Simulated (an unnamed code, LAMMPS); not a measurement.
## Aqueous N(CH3)4+ and F-, 1.6 mol of salt per kg of water at 280 K (612 atoms): from LDA to hybrid functionals

Aim: see how levels and forces of aqueous N(CH3)4+ and F-, 1.6 mol of salt per kg of water at 280 K (612 atoms) change from semilocal to hybrid functionals, and at what cost.

Method: Kohn-Sham DFT, PBE+D3(BJ), PAW (set soft_2), plane waves, in the unnamed code.

### 1. Set-up

The cell holds 612 atoms: 20 C, 5 N, 408 H, 174 O and 5 F. Cell: a = 18.131 Å, b = 18.131 Å, c = 18.131 Å, α = 90.0°, β = 90.0°, γ = 90.0°. 174 H2O, 5 N(CH3)4+, 5 F- placed at random, at 1 g/cm³; overlaps pushed apart, then 10 ps at 420 K with Joung-Cheatham ions (J. Phys. Chem. B 112, 9020 (2008)); MMFF94 bonds, angles, torsions, charges and radii (Halgren, J. Comput. Chem. 17, 490 (1996)) in harmonic and 12-6 forms; SPC/E water (Berendsen, Grigera and Straatsma, J. Phys. Chem. 91, 6269 (1987)). Snapshot after 20 ps at 280 K and fixed volume.

What the set-up can't give: The network of contacts between molecules at the start is that of the classical potential that made the cell, and needn't be the one that DFT or experiment would give. The density was typed from a rule of thumb and may lie off the real one at this temperature. Only the Γ point is sampled, in a cell whose shortest periodic width is 18 Å.

### 2. How the cell was made

A classical potential supplies the starting structure, since it reaches far longer times than DFT.

This step: classical MD, Joung-Cheatham ions (J. Phys. Chem. B 112, 9020 (2008)); MMFF94 bonds, angles, torsions, charges and radii (Halgren, J. Comput. Chem. 17, 490 (1996)) in harmonic and 12-6 forms; SPC/E water (Berendsen, Grigera and Straatsma, J. Phys. Chem. 91, 6269 (1987)) (LAMMPS 22 Jul 2025 - Update 4).

Input file in.lmp:

```
# aqueous N(CH3)4+ and F-, 1.6 mol of salt per kg of water
units real
atom_style full
boundary p p p
bond_style harmonic
angle_style harmonic
dihedral_style opls
improper_style harmonic
special_bonds lj 0 0 0.5 coul 0 0 0.75
read_data data.lmp
neigh_modify delay 0 every 1 check yes one 4000
comm_modify cutoff 12.0
timestep 0.5
thermo_style custom step time temp pe press density
thermo_modify norm yes
# push overlapping molecules apart
pair_style soft 2.6
pair_coeff * * 0.0
variable a equal ramp(1,60)
fix ad all adapt 1 pair soft a * * v_a
velocity all create 420 552157 mom yes dist gaussian
fix lim all nve/limit 0.03
fix lan all langevin 420 420 50 552158 zero yes
thermo 1000
run 3000 post no
unfix ad
pair_style lj/cut/coul/long 9.0
pair_modify mix arithmetic tail yes
pair_coeff 1 1 0.0678 3.3680   # C
pair_coeff 2 2 0.0721 3.3270   # N
pair_coeff 3 3 0.0216 2.5400   # H
pair_coeff 4 4 0.1553 3.1660   # O
pair_coeff 5 5 0.0000 1.0000   # H
pair_coeff 6 6 0.0074 4.0215   # F
# [... 19 lines left out ...]
compute msd all msd com yes
thermo 5000
fix md all nvt temp 280 280 100
run 20000 post no
print "== T280: mean square displacement over the hold $(c_msd[4]:%.2f) A^2"
unfix md
uncompute msd
write_dump all custom T280.dump id type xs ys zs modify sort id
```

Command:

```console
$ lmp -in in.lmp -log none -nocite
```

Numbers of over 12 decimals in the logs are rounded to 6 here.

The program printed:

```text
LAMMPS (22 Jul 2025 - Update 4)
Reading data file ...
  orthogonal box = (0 0 0) to (18.13136 18.13136 18.13136)
  612 atoms
  orthogonal box = (0 0 0) to (18.13136 18.13136 18.13136)
  428 bonds
  324 angles
  180 dihedrals
   Step          Time           Temp          PotEng         Press         Density
         0   0              420            0.28544294     7411.1882      1.0030003
      1000   500            400.37929      1.0399329      29861.832      1.0030003
      2000   1000           406.03999      1.022909       41912.228      1.0030003
      3000   1500           391.83566      0.88999427     48498.023      1.0030003
PPPM initialization ...
  G vector (1/distance) = 0.30624923
  grid = 12 12 12
  estimated relative force accuracy = 5.0222731e-05
   Step          Time           Temp          PotEng         Press         Density
[... 14 lines left out ...]
      2000   1000           412.58461     -3.8142689      3958.4664      1.0030003
   Step          Time           Temp          PotEng         Press         Density
      2000   1000           576.86315     -4.2466668      4114.5483      1.0030003
[... 5 lines left out ...]
   Step          Time           Temp          PotEng         Press         Density
[... 4 lines left out ...]
   Step          Time           Temp          PotEng         Press         Density
[... 2 lines left out ...]
     25000   24000          284.91997     -4.5127032     -775.31422      1.0030003
     30000   29000          286.42073     -4.5854354     -1278.8258      1.0030003
     35000   34000          274.25155     -4.5556932     -2663.5107      1.0030003
     37000   36000          293.70171     -4.5118483     -1002.0912      1.0030003
== T280: mean square displacement over the hold 16.55 A^2
```

The input also reads data.lmp (atoms, bonds and types; not printed here).

### 3. Plane-wave single point

This run is the reference for what follows, at a cutoff of 420 eV.

Input file input.yaml:

```yaml
crystal:
  lattice:
    - [18.13136, 0.0, 0.0]
    - [0.0, 18.13136, 0.0]
    - [0.0, 0.0, 18.13136]
  atoms:
    - { symbol: C, position: [0.54106, 0.35065, 0.77913] }
    - { symbol: "N", position: [0.61619, 0.38286, 0.76633] }
    - { symbol: C, position: [0.63753, 0.43918, 0.82548] }
    - { symbol: C, position: [0.66744, 0.32038, 0.76541] }
    - { symbol: C, position: [0.62098, 0.41733, 0.69133] }
    - { symbol: H, position: [0.53102, 0.30572, 0.74136] }
    - { symbol: H, position: [0.54164, 0.33604, 0.83901] }
    - { symbol: H, position: [0.50076, 0.39372, 0.76873] }
    - { symbol: H, position: [0.63152, 0.41054, 0.87539] }
    - { symbol: H, position: [0.69025, 0.45878, 0.81572] }
    - { symbol: H, position: [0.59588, 0.48232, 0.82051] }
    - { symbol: H, position: [0.7233, 0.34386, 0.77371] }
    - { symbol: H, position: [0.6651, 0.2919, 0.71058] }
    - { symbol: H, position: [0.65269, 0.28402, 0.80898] }
    - { symbol: H, position: [0.6751, 0.43815, 0.68807] }
    - { symbol: H, position: [0.57692, 0.45927, 0.68823] }
    - { symbol: H, position: [0.61339, 0.37437, 0.64684] }
    - { symbol: C, position: [0.40522, 0.62426, 0.3226] }
    - { symbol: "N", position: [0.34279, 0.57591, 0.29814] }
    - { symbol: C, position: [0.27106, 0.61467, 0.31206] }
    - { symbol: C, position: [0.35227, 0.55741, 0.2178] }
    - { symbol: C, position: [0.33442, 0.50853, 0.34685] }
    - { symbol: H, position: [0.45978, 0.60512, 0.30784] }
    - { symbol: H, position: [0.39667, 0.67717, 0.29845] }
    - { symbol: H, position: [0.40661, 0.62691, 0.38253] }
    - { symbol: H, position: [0.22003, 0.58227, 0.2974] }
    - { symbol: H, position: [0.27486, 0.62453, 0.37059] }
    - { symbol: H, position: [0.26867, 0.6642, 0.28271] }
    - { symbol: H, position: [0.40916, 0.54045, 0.20948] }
    - { symbol: H, position: [0.34093, 0.60738, 0.18289] }
    - { symbol: H, position: [0.31431, 0.51406, 0.20299] }
    - { symbol: H, position: [0.38304, 0.47491, 0.33206] }
    [... 574 atom lines left out ...]
    - { symbol: H, position: [0.45872, 0.80159, 0.86053] }
    - { symbol: F, position: [0.90772, 0.7766, 0.13155] }
    - { symbol: F, position: [0.71527, 0.12206, 0.41556] }
    - { symbol: F, position: [0.31156, 0.27986, 0.96802] }
    - { symbol: F, position: [0.69097, 0.73652, 0.4743] }
    - { symbol: F, position: [0.06676, 0.64356, 0.43354] }
kpoints:
  mp_grid: { grid: [1, 1, 1] }
hamiltonian:
  xc: pbe
  dispersion: d3bj
scf:
  occupations: { method: fermi_dirac, width: 0.05 }
output:
  forces: true
  stress: true
  populations: true
  dos:
    method: { smearing: { sigma: 0.08 } }
    de: 0.1
    projected: { site_lists: { C: [C], F: [F], H: [H], "N": ["N"], O: [O] } }
  eigenvalues: true
  write_density: true
  write_potential: true
  volumetric_format: npy
```

Command:

```console
$ dft run input.yaml --threads 32 --pin off --max-ram 143360MiB --backend cuda --events-out ev --progress --plain --runs-dir out
```

The program printed:

```text
Engine: dft, aarch64-unknown-linux-gnu
Pseudopotentials: kind: paw
Pseudopotential: C, paw, valence charge 4, recommended cutoff 420 eV (normal), C.paw
Pseudopotential: N, paw, valence charge 5, recommended cutoff 420 eV (normal), N.paw
Pseudopotential: H, paw, valence charge 1, recommended cutoff 420 eV (normal), H.paw
Pseudopotential: O, paw, valence charge 6, recommended cutoff 420 eV (normal), O.paw
Pseudopotential: F, paw, valence charge 7, recommended cutoff 420 eV (normal), F.paw
[... 5 lines on functional and potentials left out ...]
device memory: the entry about to start is reckoned to put 19.6 GiB on a device that reports 182.5 GiB free
GPU FFT provider: cuFFT
GPU libraries: cuBLAS 13.8.1, cuFFT 12.4.0, cuSOLVER 12.3.2
GPU matrix products: emulated (plane waves: as basis.precision tells), large ones in fixed point in workspaces of 1.00 GiB
Crystal: 612 atoms, lattice volume = 5960.616 Å³
Basis set: ecut = 420 eV, 116489 PW (Γ), exchange–correlation on 250×250×250 points (8 copies of the dense FFT grid, shifted against one another)
Bands: 1408, of which v1, the nominal top of the filled ones, is band 796 counted from 1 (795 counted from 0)
Symmetry: 1 space group operations
Space group: P1 (ITA 1), of the structure as read, at distance tolerance 1.8e-4 Å
k-points: 1
[... 11 lines on functional and potentials left out ...]
Initial density: superposition of atomic densities (neutral atoms: chi_scale 0, normalization atom), corrected by the library's trained network
Initial wavefunctions: pseudopotential atomic-orbital guess
GPU buffer pool allocated for 1953125 grid points (all kernels)
GPU transforms: local potential and band sums: pruned to the plane-wave sphere, on 125×125×125
Functional: x = pbe(κ = 0.804, μ = 0.219515), c = pbe(β = 0.066725)
SCF iter   1: F=—  HF=-116296.498847 eV  |F-HF|=—  |Δ(HF+E_count)|=         —  Δρ=3.38e-3  dr2=9.23e-1  ethr=1.77e-3  ⟨swp⟩=5.0  Hψ=5611  notcnv=0  defer=580
preconditioner: auto → Resta (q_TF=auto, 2.189 Å⁻¹)  ε∞=2.2  [insulator: Δε(μ)=3.931 eV  Ē_g=17.660 eV  σ=0.050 eV  W_gap=1.00  n_scr=1020 (ndim 8)  ℏωp=19.2 eV  f_vac=0.265  D(μ)=0.00/eV (n_scr^D=0)  ε∞_Penn≈2.2]
SCF iter   2: F=—  HF=-116296.176775 eV  |F-HF|=—  |Δ(HF+E_count)|=   3.22e-1  Δρ=1.54e-3  dr2=1.98e-1  ethr=5.80e-5  ⟨swp⟩=2.0  Hψ=2402  notcnv=0  defer=605
SCF iter   3: F=—  HF=-116296.061449 eV  |F-HF|=—  |Δ(HF+E_count)|=   1.15e-1  Δρ=7.65e-4  dr2=5.22e-2  ethr=1.24e-5  ⟨swp⟩=2.0  Hψ=1605  notcnv=0  defer=605
SCF iter   4: F=—  HF=-116296.043286 eV  |F-HF|=—  |Δ(HF+E_count)|=   1.82e-2  Δρ=2.80e-4  dr2=5.27e-3  ethr=3.28e-6  ⟨swp⟩=2.0  Hψ=1604  notcnv=0  defer=605
SCF iter   5: F=—  HF=-116296.042450 eV  |F-HF|=—  |Δ(HF+E_count)|=   8.36e-4  Δρ=1.53e-4  dr2=1.11e-3  ethr=3.31e-7  ⟨swp⟩=2.0  Hψ=2393  notcnv=0  defer=605
SCF iter   6: F=—  HF=-116296.042226 eV  |F-HF|=—  |Δ(HF+E_count)|=   2.24e-4  Δρ=5.45e-5  dr2=1.38e-4  ethr=6.96e-8  ⟨swp⟩=3.0  Hψ=1739  notcnv=0  defer=605
SCF iter   7: F=—  HF=-116296.038897 eV  |F-HF|=—  |Δ(HF+E_count)|=   3.33e-3  Δρ=1.56e-5  dr2=1.20e-5  ethr=8.66e-9  ⟨swp⟩=3.0  Hψ=1732  notcnv=0  defer=605
SCF iter   8: F=—  HF=-116296.038969 eV  |F-HF|=—  |Δ(HF+E_count)|=   7.21e-5  Δρ=7.91e-6  dr2=2.97e-6  ethr=7.51e-10  ⟨swp⟩=3.0  Hψ=1730  notcnv=0  defer=605
SCF iter   9: F=—  HF=-116296.038969 eV  |F-HF|=—  |Δ(HF+E_count)|=   7.26e-9  Δρ=2.11e-6  dr2=1.94e-7  ethr=1.87e-10  ⟨swp⟩=2.0  Hψ=1599  notcnv=0  defer=605
SCF iter  10: F=-116296.038969 eV  HF=-116296.038969 eV  |F-HF|=9.28e-9  |Δ(HF+E_count)|=   1.12e-7  Δρ=8.34e-7  dr2=3.51e-8  ethr=6.28e-12  ⟨swp⟩=20.0  Hψ=12256  notcnv=0
SCF 1 converged in 10 iterations: F = -116296.038969 eV  dr2 = 3.51e-8
  greatest PAW one-centre occupation: 0.929 electrons in one spin orbital (limit 2), on the F atom at site 609 (counted from 0), in its partial waves of l = 0
WARN: The input density's exchange-correlation potential varies sharply where the density is thin. Do not read a vacuum level from v_tot or v_xc, or from such a field of the output density. On a cell that repeats whose density bears no net charge and no dipole along the vacuum's axis use v_es (v_loc + v_h of the components); [...]
SCF converged after 10 iterations
Free energy (F): -116296.038969 eV
Harris-Foulkes:  -116296.038969 eV  (|F-HF|=9.28e-9)
Internal energy: -116296.038969 eV  (E = F + TS)
E sigma→0 (E₀):  -116296.038969 eV
Fermi energy:    0.211457 eV
--- Per-component energies (eV) ---
  E_band       = -14979.922217
  E_kinetic    = 39491.608032
  E_local      = -128343.320500  (includes V_loc(G=0)·N_el)
  E_nonlocal   = 10194.047825
  E_hartree    = 46900.542915
  E_xc         = -17998.000438
  E_vxc        = -22968.406935  (∫ρ·V_xc dr)
  E_paw        = -31443.440616  (= ΣΔE_a)
  E_vpaw       = -7154.872817  (= ΣTr[D̂ρ^β])
  E_aug_tail   = -0.039410  (compensation charges beyond the density's cutoff)
  E_ewald      = -35075.288980
  E_disp       = -22.147796  (pairwise vdW)
  E_smearing   = -0.000000  (= −TS)
  E_closure    = -0.000000  (closes the sum)
  Σ components = -116296.038969   (vs F -116296.038969, Δ=0.00e0)
--- Forces (eV/Å), atoms counted from 1 ---
[... 612 lines of forces left out ...]
  max |Σ_I F_I| component: 5.27e-5 eV/Å
--- Stress (GPa, compression-positive) ---
       -1.996543       0.075221      -0.159542
        0.075221      -1.807573      -0.207514
       -0.159542      -0.207514      -2.113078
  P = ⅓ Tr σ = -1.9724 GPa (-19.724 kbar)
--- Band table (eV) ---
[... left out ...]
--- Löwdin populations: 612 sites ---
  site symbol       q [e]
[... 612 lines, one an atom, left out ...]
  spilling = 0.011230 (of n_electrons = 1592.000000)
```

Run time: 5.7 s. Hardware: 1 × NVIDIA GB200 with 32 threads of Arm Neoverse V2, shared host; peak memory 2.3 GiB.

That memory is the host's; the program planned up to 19.6 GiB on the GPU. Forces of this run were stored rounded, and per-atom blocks of the log weren't kept.

The program notes that the exchange-correlation potential is rough where the density is thin.

The run gave:

- free energy: -116296.0390 eV
- free energy per atom: -190.0262 eV/atom
- SCF cycles: 10
- pressure: -1.972 GPa
- r.m.s. force component: 0.5574 eV/Å
- longest force: 3.497 eV/Å
- Fermi energy: 0.2115 eV
- gap (highest filled to lowest empty level): 3.584 eV
- spilling of the projection: 0.01123

The r.m.s. force component of 0.56 eV/Å and the pressure of -2.0 GPa set the scale for the differences below.

(Continued in part 2 of 4.)

[Logs are printed without paths, hosts, clocks, repeated set-up lines and the standing remarks that a program may print on its own settings, such as how far it seeks lower states.]

[Hosts, paths, dates, database ids (printed as entryN), source tags and the programs' standing remarks are cut or masked in the printed files.]

[The MMFF94 radii named for the starting cell were scaled by 0.96; in molecules described by MMFF94, hydrogen bound to N, O or S took a small fixed 12-6 site in their place.]
